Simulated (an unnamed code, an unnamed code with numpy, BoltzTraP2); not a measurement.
# Strain and the band edges of InP

Wanted: volume and shear deformation potentials of InP, with elastic constants from the same runs.

Program: the unnamed code. Level of theory: DFT LDA, scalar-relativistic, plane waves, PAW. Results are calculated unless marked as measured.

The database entry behind the starting cell differs from later determinations by our own check (0.1 to 0.3 % short, probably kX units), so it need not match the best structure at ambient conditions.

**1. The structure**

Symmetry: F-43m, No. 216, cubic system. Conventional cell: a = 5.861 Å, b = 5.861 Å, c = 5.861 Å, α = 90.00°, β = 90.00°, γ = 90.00°. In has 4 P at 2.54 Å nearest. Nearest to P lie 4 In at 2.54 Å. Farther neighbours are not listed.

**2. Run at the given cell**

The cell keeps its given size, so that the results do not carry the functional's error in volume. Symmetry or small forces leave the ions in place.

input.yaml

```yaml
crystal:
  lattice:
    - [0.0, 2.9305, 2.9305]
    - [2.9305, 0.0, 2.9305]
    - [2.9305, 2.9305, 0.0]
  atoms:
    - { symbol: In, position: [0.0, 0.0, 0.0] }
    - { symbol: P, position: [0.75, 0.75, 0.75] }
kpoints:
  mp_grid: { grid: [10, 10, 10] }
hamiltonian:
  xc: lda
scf:
  occupations: { method: gaussian, width: 0.02 }
output:
  forces: true
  stress: true
  eigenvalues: true
  populations: true
  write_density: true
  write_potential: true
  elf: true
  volumetric_format: npy
```

Command:

```sh
> dft run input.yaml --threads 2 --pin off --max-ram 5120MiB --backend cpu --events-out ev --progress --plain --runs-dir out
```

Numbers of over 12 decimals in the logs are rounded to 6 here.

Log:

```text
Engine: dft, x86_64-unknown-linux-gnu
Pseudopotentials: kind: paw
Pseudopotential: In, paw, valence charge 13, recommended cutoff 420 eV (normal), In.paw
Pseudopotential: P, paw, valence charge 5, recommended cutoff 420 eV (normal), P.paw
Functional definition: SPW92
  exchange = slater_x
  correlation = pw_c
Crystal: 2 atoms, lattice volume = 50.333 Å³
Basis set: ecut = 420 eV, 941 PW (Γ)
[...]
k-point 1: bands = [... 5 lower, -4.7006, 5.5095, 6.6135, 6.6135, 8.0718, 10.7593, 10.8897, 10.8897]
  k-point 2: bands = [... 5 lower, -4.3673, 3.9675, 6.3253, 6.3253, 8.3924, 11.2690, 11.2690, 11.3740]
  k-point 46: bands = [... 5 lower, -2.3188, 0.9987, 3.7933, 3.8170, 10.4038, 10.6556, 12.7376, 13.1745]
--- Löwdin populations: 2 sites ---
  site symbol       q [e]
     0     In     12.7527
     1      P      5.2041
  spilling = 0.002397 (of n_electrons = 18.000000)
[key lines of the parts left out:]
SCF converged after 6 iterations
Free energy (F): -6183.549331 eV
Fermi energy:    6.982906 eV
P = ⅓ Tr σ = -1.1982 GPa (-11.982 kbar)
```

Elapsed: 1.7 s, on 2 threads of Intel Xeon 6975P-C (Granite Rapids), shared host; peak memory 0.38 GiB; 3.1 s of CPU time.

This step gave:

| Property | Result |
| --- | --- |
| free energy | -6183.5493 eV |
| pressure | -1.198 GPa |
| energy per atom | -3091.7747 eV |
| volume per atom | 25.17 Å³ |
| VBM k | 0, 0, 0 |
| CBM k | 0, 0, 0 |
| gap on the ground-state mesh | 0.4823 eV |
| direct gap on the ground-state mesh | 0.4823 eV |

At this level the gap is 0.48 eV on the k-mesh of the self-consistent run, which can miss the band edges.

**3. Effective masses**

Central differences along 13 directions give the curvature at each extremum. Two step lengths are used, which the caption names.

input.yaml, the sections that differ from step 2:

```yaml
scf:
  occupations: { method: gaussian, width: 0.01 }
  n_extra_bands: 8
output:
  eigenvalues: true
  eigenstates:
    kpoints:
      - [0.0, 0.0, 0.0]
      - [0.0, 0.003731228, 0.003731228]
      - [0.003731228, 0.0, 0.003731228]
      - [0.003731228, 0.003731228, 0.0]
      - [0.002638377, 0.002638377, 0.005276754]
      - [-0.002638377, 0.002638377, 0.0]
      - [0.002638377, 0.005276754, 0.002638377]
      - [-0.002638377, 0.0, 0.002638377]
      [... 151 more points cut here ...]
checkpoint:
  read: start.run
  write: ck
  compress: false
  write_wavefunctions: false
  write_every: 100000
# crystal, kpoints, hamiltonian: as in step 2
```

Log:

```text
[...]
Crystal: 2 atoms, lattice volume = 50.333 Å³
Basis set: ecut = 420 eV, 941 PW (Γ)
Bands: 17, of which v1, the nominal top of the filled ones, is band 9 counted from 1 (8 counted from 0)
Symmetry: 24 space group operations
[...]
k-points: 47 of 1000 (time reversal used)
[...]
--- Band table (eV; the first three rows and the last of 47) ---
  k-point 0: bands = [... 5 lower, -4.8165, 6.7414, 6.7414, 6.7414, 7.2236, 10.7000, 10.7000, 10.7000, ... 4 higher]
  k-point 1: bands = [... 5 lower, -4.7006, 5.5095, 6.6136, 6.6136, 8.0718, 10.7593, 10.8897, 10.8897, ... 4 higher]
  k-point 2: bands = [... 5 lower, -4.3672, 3.9675, 6.3253, 6.3253, 8.3924, 11.2691, 11.2691, 11.3740, ... 4 higher]
  k-point 46: bands = [... 5 lower, -2.3188, 0.9988, 3.7933, 3.8171, 10.4038, 10.6557, 12.7376, 13.1745, ... 4 higher]
[key lines of the parts left out:]
SCF converged after 3 iterations
Free energy (F): -6183.549331 eV
Fermi energy:    6.982608 eV
```

The job ended after 3.8 s (2 threads; peak memory 0.37 GiB).

Numbers from this step:

* gap: 0.4823 eV
* least direct gap at the extrema: 0.4823 eV

Principal masses from central differences at 0.008 and 0.03 1/Å; none where several bands meet, where no mass tensor could be fitted or where the gap at the point is too small for a parabola. Band extrema:

| band | point | k1 | k2 | k3 | valleys in the zone | degeneracy | E - E_VBM (eV) | direct gap there (eV) | m1 (m_e) | m2 (m_e) | m3 (m_e) | DOS mass of one valley (m_e) | conductivity mass (m_e) | non-parabolicity (1/eV) |
| --- | --- | --- | --- | --- | --- | --- | --- | --- | --- | --- | --- | --- | --- | --- |
| conduction | Γ | 0 | 0 | 0 | 1 | 1 | 0.4823 | 0.4823 | 0.0389 | 0.0389 | 0.0389 | 0.0389 | 0.0389 | 2 |
| conduction | L | 0 | 0 | -0.5 | 4 | 1 | 1.308 | 2.298 | 0.132 | 0.132 | 2.15 | 0.335 | 0.192 | - |
| valence | Γ | 0 | 0 | 0 | 1 | 3 | 0 | 0.4823 | - | - | - | - | - | - |

The refined gap is 0.482 eV, within a few meV of the value on the ground-state mesh. The valence top is threefold here, which spin–orbit coupling would split.

**4. Strained cell: uniform, +0.5 %**

Uniform scaling of the cell gives the volume potentials and the stiffness against it.

The cell differs from the one that the last finished run ended in (a 4.144 → 4.165 Å, b 4.144 → 4.165 Å, c 4.144 → 4.165 Å).

input.yaml

```yaml
crystal:
  lattice:
    - [0.0, 2.9451525, 2.9451525]
    - [2.9451525, 0.0, 2.9451525]
    - [2.9451525, 2.9451525, 0.0]
  atoms:
    - { symbol: In, position: [0.0, 0.0, 0.0] }
    - { symbol: P, position: [0.75, 0.75, 0.75] }
kpoints:
  mp_grid: { grid: [8, 8, 8] }
hamiltonian:
  xc: lda
scf:
  occupations: { method: gaussian, width: 0.01 }
  n_extra_bands: 8
output:
  forces: true
  stress: true
  eigenvalues: true
  eigenstates: { kpoints: [[0.0, 0.0, 0.0], [0.0, 0.0, 0.0]] }
  write_potential: true
  volumetric_format: npy
```

Log:

```text
[...]
Crystal: 2 atoms, lattice volume = 51.092 Å³
Basis set: ecut = 420 eV, 965 PW (Γ)
Bands: 17, of which v1, the nominal top of the filled ones, is band 9 counted from 1 (8 counted from 0)
Symmetry: 24 space group operations
[...]
k-points: 29 of 512 (time reversal used)
[...]
k-point 0: bands = [... 5 lower, -4.9023, 6.5539, 6.5539, 6.5539, 6.9541, 10.5115, 10.5115, 10.5115, ... 4 higher]
  k-point 1: bands = [... 5 lower, -4.7265, 4.9341, 6.3673, 6.3673, 7.9792, 10.6409, 10.7872, 10.7872, ... 4 higher]
  k-point 2: bands = [... 5 lower, -4.2349, 3.0565, 5.9969, 5.9969, 8.1189, 11.2128, 11.2128, 11.6709, ... 4 higher]
  k-point 28: bands = [... 5 lower, -2.4680, 0.8868, 3.6116, 3.6462, 10.7303, 10.7586, 11.9175, 12.5976, ... 4 higher]
[key lines of the parts left out:]
SCF converged after 6 iterations
Free energy (F): -6183.539224 eV
Fermi energy:    6.754103 eV
P = ⅓ Tr σ = -2.1553 GPa (-21.553 kbar)
```

Wall time 1.5 s (2 threads); peak memory 0.35 GiB.

From the run's Fermi level; bands 1 to 9 are filled. Levels at the listed points:

| k1 | k2 | k3 | band 7 (eV) | band 8 (eV) | band 9 (eV) | band 10 (eV) | band 11 (eV) | band 12 (eV) |
| --- | --- | --- | --- | --- | --- | --- | --- | --- |
| 0 | 0 | 0 | -0.2002 | -0.2002 | -0.2002 | 0.2 | 3.757 | 3.757 |
| 0 | 0 | 0 | -0.2002 | -0.2002 | -0.2002 | 0.2 | 3.757 | 3.757 |

The pressure is -2.16 GPa.

The run ends at a pressure of -2.16 GPa.

**5. Strained cell: uniform, -0.5 %**

The same strain reversed: the difference of the two runs gives the linear term.

The cell differs from the one that the last finished run ended in (a 4.165 → 4.124 Å, b 4.165 → 4.124 Å, c 4.165 → 4.124 Å).

Edit input.yaml of step 4 so:

```diff
@@ -2,5 +2,5 @@
   lattice:
-    - [0.0, 2.9451525, 2.9451525]
-    - [2.9451525, 0.0, 2.9451525]
-    - [2.9451525, 2.9451525, 0.0]
+    - [0.0, 2.9158475, 2.9158475]
+    - [2.9158475, 0.0, 2.9158475]
+    - [2.9158475, 2.9158475, 0.0]
   atoms:
```

Log:

```text
[...]
Crystal: 2 atoms, lattice volume = 49.582 Å³
Basis set: ecut = 420 eV, 941 PW (Γ)
Bands: 17, of which v1, the nominal top of the filled ones, is band 9 counted from 1 (8 counted from 0)
Symmetry: 24 space group operations
[...]
k-points: 29 of 512 (time reversal used)
[...]
k-point 0: bands = [... 5 lower, -4.7269, 6.9358, 6.9358, 6.9358, 7.4990, 10.8924, 10.8924, 10.8924, ... 4 higher]
  k-point 1: bands = [... 5 lower, -4.5425, 5.3249, 6.7393, 6.7393, 8.4753, 11.0488, 11.1790, 11.1790, ... 4 higher]
  k-point 2: bands = [... 5 lower, -4.0261, 3.3827, 6.3516, 6.3516, 8.5851, 11.6144, 11.6144, 12.1377, ... 4 higher]
  k-point 28: bands = [... 5 lower, -2.1471, 1.1456, 3.8676, 3.8922, 11.1167, 11.2613, 12.3760, 12.9793, ... 4 higher]
[key lines of the parts left out:]
SCF converged after 6 iterations
Free energy (F): -6183.550503 eV
Fermi energy:    7.217489 eV
P = ⅓ Tr σ = -0.1842 GPa (-1.842 kbar)
```

Run time: 1.6 s. Hardware: 2 threads; peak memory 0.35 GiB; 2.6 s of CPU time.

From the run's Fermi level; bands 1 to 9 are filled. Levels at the listed points:

| k1 | k2 | k3 | band 7 (eV) | band 8 (eV) | band 9 (eV) | band 10 (eV) | band 11 (eV) | band 12 (eV) |
| --- | --- | --- | --- | --- | --- | --- | --- | --- |
| 0 | 0 | 0 | -0.2817 | -0.2817 | -0.2817 | 0.2815 | 3.675 | 3.675 |
| 0 | 0 | 0 | -0.2817 | -0.2817 | -0.2817 | 0.2815 | 3.675 | 3.675 |

The pressure is -0.18 GPa.

The run ends at a pressure of -0.18 GPa.

**6. Strained cell: along z, +0.5 %**

A stretch along z lowers the symmetry: it can split degenerate edges and shift valleys on the z axis against those on x and y.

The cell differs from the one that the last finished run ended in (a 4.124 → 4.155 Å, b 4.124 → 4.155 Å, c 4.124 → 4.144 Å).

Edit input.yaml of step 5 so:

```diff
@@ -2,5 +2,5 @@
   lattice:
-    - [0.0, 2.9158475, 2.9158475]
-    - [2.9158475, 0.0, 2.9158475]
-    - [2.9158475, 2.9158475, 0.0]
+    - [0.0, 2.9305, 2.9451525]
+    - [2.9305, 0.0, 2.9451525]
+    - [2.9305, 2.9305, 0.0]
   atoms:
```

Log:

```text
[...]
Crystal: 2 atoms, lattice volume = 50.585 Å³
Basis set: ecut = 420 eV, 965 PW (Γ)
Bands: 17, of which v1, the nominal top of the filled ones, is band 9 counted from 1 (8 counted from 0)
Symmetry: 8 space group operations
[...]
k-points: 59 of 512 (time reversal used)
[...]
k-point 0: bands = [... 5 lower, -4.8444, 6.6633, 6.6874, 6.6874, 7.1337, 10.6345, 10.6345, 10.6427, ... 4 higher]
  k-point 1: bands = [... 5 lower, -4.6658, 5.0630, 6.4801, 6.4991, 8.1425, 10.7740, 10.9153, 10.9190, ... 4 higher]
  k-point 2: bands = [... 5 lower, -4.1660, 3.1640, 6.1009, 6.1262, 8.2724, 11.3380, 11.3517, 11.8255, ... 4 higher]
  k-point 58: bands = [... 5 lower, -2.4547, 0.8048, 4.3569, 4.3569, 8.3053, 8.8255, 15.5992, 16.0624, ... 4 higher]
[key lines of the parts left out:]
SCF converged after 6 iterations
Free energy (F): -6183.544936 eV
Fermi energy:    6.910586 eV
P = ⅓ Tr σ = -1.5313 GPa (-15.313 kbar)
```

Wall time 2.9 s (2 threads); peak memory 0.39 GiB.

From the run's Fermi level; bands 1 to 9 are filled. Levels at the listed points:

| k1 | k2 | k3 | band 7 (eV) | band 8 (eV) | band 9 (eV) | band 10 (eV) | band 11 (eV) | band 12 (eV) |
| --- | --- | --- | --- | --- | --- | --- | --- | --- |
| 0 | 0 | 0 | -0.2472 | -0.2232 | -0.2232 | 0.2231 | 3.724 | 3.724 |
| 0 | 0 | 0 | -0.2472 | -0.2232 | -0.2232 | 0.2231 | 3.724 | 3.724 |

The run ends at a pressure of -1.53 GPa.

**7. Strained cell: along z, -0.5 %**

The opposite sign, so that central differences cancel the even orders.

The cell differs from the one that the last finished run ended in (a 4.155 → 4.134 Å, b 4.155 → 4.134 Å, γ 59.8 → 60.2°).

Edit input.yaml of step 6 so:

```diff
@@ -2,4 +2,4 @@
   lattice:
-    - [0.0, 2.9305, 2.9451525]
-    - [2.9305, 0.0, 2.9451525]
+    - [0.0, 2.9305, 2.9158475]
+    - [2.9305, 0.0, 2.9158475]
     - [2.9305, 2.9305, 0.0]
```

Log:

```text
[...]
Crystal: 2 atoms, lattice volume = 50.082 Å³
Basis set: ecut = 420 eV, 941 PW (Γ)
Bands: 17, of which v1, the nominal top of the filled ones, is band 9 counted from 1 (8 counted from 0)
Symmetry: 8 space group operations
[...]
k-points: 59 of 512 (time reversal used)
[...]
k-point 0: bands = [... 5 lower, -4.7859, 6.7987, 6.7987, 6.8226, 7.3154, 10.7588, 10.7669, 10.7669, ... 4 higher]
  k-point 1: bands = [... 5 lower, -4.6045, 5.1933, 6.6041, 6.6231, 8.3078, 10.9098, 11.0473, 11.0483, ... 4 higher]
  k-point 2: bands = [... 5 lower, -4.0965, 3.2727, 6.2190, 6.2445, 8.4278, 11.4724, 11.4850, 11.9811, ... 4 higher]
  k-point 58: bands = [... 5 lower, -2.3279, 0.9302, 4.4124, 4.4124, 8.3799, 8.8921, 15.8524, 16.2514, ... 4 higher]
[key lines of the parts left out:]
SCF converged after 6 iterations
Free energy (F): -6183.548732 eV
Fermi energy:    7.069003 eV
P = ⅓ Tr σ = -0.8749 GPa (-8.749 kbar)
```

Wall time 2.8 s (2 threads); peak memory 0.39 GiB; 5 s of CPU time.

From the run's Fermi level; bands 1 to 9 are filled. Levels at the listed points:

| k1 | k2 | k3 | band 7 (eV) | band 8 (eV) | band 9 (eV) | band 10 (eV) | band 11 (eV) | band 12 (eV) |
| --- | --- | --- | --- | --- | --- | --- | --- | --- |
| 0 | 0 | 0 | -0.2703 | -0.2703 | -0.2464 | 0.2464 | 3.69 | 3.698 |
| 0 | 0 | 0 | -0.2703 | -0.2703 | -0.2464 | 0.2464 | 3.69 | 3.698 |

The run ends at a pressure of -0.87 GPa.

**8. Strained cell: shear along [111], +0.5 %**

A shear along [111] gives the trigonal potential and C44. The ions follow it, since the sublattices can shift against each other.

The cell differs from the one that the last finished run ended in (a 4.134 → 4.165 Å, b 4.134 → 4.165 Å, c 4.144 → 4.165 Å, α 59.9 → 59.3°, β 59.9 → 59.3°, γ 60.2 → 59.3°).

input.yaml, the sections that differ from step 7:

```yaml
crystal:
  lattice:
    - [0.029305, 2.9451525, 2.9451525]
    - [2.9451525, 0.029305, 2.9451525]
    - [2.9451525, 2.9451525, 0.029305]
  atoms:
    - { symbol: In, position: [0.0, 0.0, 0.0] }
    - { symbol: P, position: [0.75, 0.75, 0.75] }
relax:
  adjacent_minimum: "off"
  f_tol: 0.002
  max_steps: 30
# kpoints, hamiltonian, scf, output: as in step 7
```

Log:

```text
[...]
k-point 64: bands = [... 5 lower, -3.1148, 0.8678, 5.8131, 5.8131, 8.1777, 11.5158, 11.5158, 13.6556, ... 4 higher]
--- Relaxed structure (3 steps of the walk, 3 accepted, 0 SCFs on fresh bases) ---
  F+E_penalty+E_count = -6183.54511240 eV   max|allowed force component| = 5.828e-4 eV/Å
  atoms:
    - { symbol: In, position: [-0.000810542, -0.000810542, -0.000810542] }
    - { symbol: P, position: [0.750811, 0.750811, 0.750811] }
[key lines of the parts left out:]
SCF converged after 2 iterations
Free energy (F): -6183.545112 eV
Fermi energy:    6.998810 eV
P = ⅓ Tr σ = -1.2041 GPa (-12.041 kbar)
```

Wall time 6.6 s (2 threads); peak memory 0.41 GiB.

From the run's Fermi level; bands 1 to 9 are filled. Levels at the listed points:

| k1 | k2 | k3 | band 7 (eV) | band 8 (eV) | band 9 (eV) | band 10 (eV) | band 11 (eV) | band 12 (eV) |
| --- | --- | --- | --- | --- | --- | --- | --- | --- |
| 0 | 0 | 0 | -0.322 | -0.2221 | -0.2221 | 0.2219 | 3.603 | 3.757 |
| 0 | 0 | 0 | -0.322 | -0.2221 | -0.2221 | 0.2219 | 3.603 | 3.757 |

The relaxation ends 0.5 meV an atom lower, with a largest force component of 5.8e-4 eV/Å.

**9. Strained cell: shear along [111], -0.5 %**

The opposite sign, so that central differences cancel the even orders.

The cell differs from the one that the last finished run ended in (a 4.165 → 4.124 Å, b 4.165 → 4.124 Å, c 4.165 → 4.124 Å, α 59.3 → 60.7°, β 59.3 → 60.7°, γ 59.3 → 60.7°).

Edit input.yaml of step 8 so:

```diff
@@ -2,5 +2,5 @@
   lattice:
-    - [0.029305, 2.9451525, 2.9451525]
-    - [2.9451525, 0.029305, 2.9451525]
-    - [2.9451525, 2.9451525, 0.029305]
+    - [-0.029305, 2.9158475, 2.9158475]
+    - [2.9158475, -0.029305, 2.9158475]
+    - [2.9158475, 2.9158475, -0.029305]
   atoms:
```

Log:

```text
[...]
Crystal: 2 atoms, lattice volume = 50.329 Å³
Basis set: ecut = 420 eV, 959 PW (Γ)
Bands: 17, of which v1, the nominal top of the filled ones, is band 9 counted from 1 (8 counted from 0)
Symmetry: 6 space group operations
[...]
k-points: 65 of 512 (time reversal used)
[...]
k-point 64: bands = [... 5 lower, -3.0068, 0.9419, 5.6946, 5.6946, 7.9239, 11.3687, 11.3687, 13.6209, ... 4 higher]
--- Relaxed structure (3 steps of the walk, 3 accepted, 0 SCFs on fresh bases) ---
  F+E_penalty+E_count = -6183.54513057 eV   max|allowed force component| = 1.141e-3 eV/Å
  atoms:
    - { symbol: In, position: [0.000832502, 0.000832502, 0.000832502] }
    - { symbol: P, position: [0.749167, 0.749167, 0.749167] }
[key lines of the parts left out:]
SCF converged after 2 iterations
Free energy (F): -6183.545131 eV
Fermi energy:    7.012878 eV
P = ⅓ Tr σ = -1.2039 GPa (-12.039 kbar)
```

It took 5.5 s on 2 threads; peak memory 0.42 GiB; 10 s of CPU time.

From the run's Fermi level; bands 1 to 9 are filled. Levels at the listed points:

| k1 | k2 | k3 | band 7 (eV) | band 8 (eV) | band 9 (eV) | band 10 (eV) | band 11 (eV) | band 12 (eV) |
| --- | --- | --- | --- | --- | --- | --- | --- | --- |
| 0 | 0 | 0 | -0.3002 | -0.3002 | -0.2085 | 0.2085 | 3.636 | 3.636 |
| 0 | 0 | 0 | -0.3002 | -0.3002 | -0.2085 | 0.2085 | 3.636 | 3.636 |

The relaxation ends 0.6 meV an atom lower, with a largest force component of 0.0011 eV/Å.

**10. Deformation potentials**

Levels of different cells share no zero. Differences between bands need none; single edges are taken against the potential at the nuclei and a deep semicore band.

This step: DFT LDA, scalar-relativistic, plane waves, PAW (unnamed code with numpy post-processing).

This step gave:

```yaml
bulk_modulus: 65.7 GPa
conduction_volume_potential: -8.049 eV, from the deepest semicore band
valence_volume_potential: -2.616 eV, from the deepest semicore band
c11: 95.4 GPa
c12: 50.8 GPa
c44: 45 GPa
shear_deformation_potential_b: -1.599 eV (Bir-Pikus, valence band at Γ)
shear_deformation_potential_d: -3.688 eV (Bir-Pikus, valence band at Γ)
volume_deformation_potential_of_the_gap: -5.433 eV, dE_gap/dlnV
pressure_coefficient_of_the_gap: 82.7 meV/GPa
```

Central differences at +-0.005; hydro per unit volume strain; trig: xy = yz = xz; mean over a degenerate set; potential at the nuclei: smooth potential under a Gaussian of 0.2 Å, mean over atoms; neither reference gives absolute potentials. Deformation, by row:

| strain | band | point | kx (Å⁻¹) | ky (Å⁻¹) | kz (Å⁻¹) | dE/d(strain), from the electrostatic potential at the nuclei (eV) | the same from the deepest semicore band (eV) | lowest branch less the mean (eV) | highest branch less the mean (eV) |
| --- | --- | --- | --- | --- | --- | --- | --- | --- | --- |
| hydro | conduction | Γ | 0 | 0 | 0 | -6.359 | -8.049 | - | - |
| hydro | valence | Γ | 0 | 0 | 0 | -0.926 | -2.616 | 0 | 0 |
| zz | conduction | Γ | 0 | 0 | 0 | -6.372 | -8.056 | - | - |
| zz | valence | Γ | 0 | 0 | 0 | -0.932 | -2.616 | -3.197 | 1.599 |
| trig | conduction | Γ | 0 | 0 | 0 | -0.067 | -0.067 | - | - |
| trig | valence | Γ | 0 | 0 | 0 | 0.019 | 0.019 | -12.78 | 6.389 |

One per cent more volume, by uniform scaling, moves the gap of 0.48 eV by -54 meV.

**11. Summary of results**

```
bulk modulus                            : 65.7 GPa
conduction volume potential             : -8.049 eV, from the deepest semicore band
valence volume potential                : -2.616 eV, from the deepest semicore band
C11                                     : 95.4 GPa
C12                                     : 50.8 GPa
C44                                     : 45 GPa
shear deformation potential b           : -1.599 eV (Bir-Pikus, valence band at Γ)
shear deformation potential d           : -3.688 eV (Bir-Pikus, valence band at Γ)
volume deformation potential of the gap : -5.433 eV, dE_gap/dlnV
pressure coefficient of the gap         : 82.7 meV/GPa
```

The gap changes by -5.43 eV per unit of uniform volume strain, and by 83 meV per GPa of hydrostatic pressure. Uniform shrinking of the cell opens the gap. Differences between bands need no reference. Shifts of a single edge depend on the reference, and neither one used here is absolute. Spin–orbit coupling is left out, which can shift and split bands of the heavier elements. The cell is held at the given size, where this functional leaves a pressure of -1.2 GPa; gaps, masses and elastic constants belong to that cell.

[Launcher and loader lines and one remark on files are left out of these logs.]

[Logs are printed without paths, hosts, clocks, repeated set-up lines and the standing remarks that a program may print on its own settings, such as how far it seeks lower states.]

[Hosts, paths, dates, database ids (printed as entryN), source tags and the programs' standing remarks are cut or masked in the printed files.]
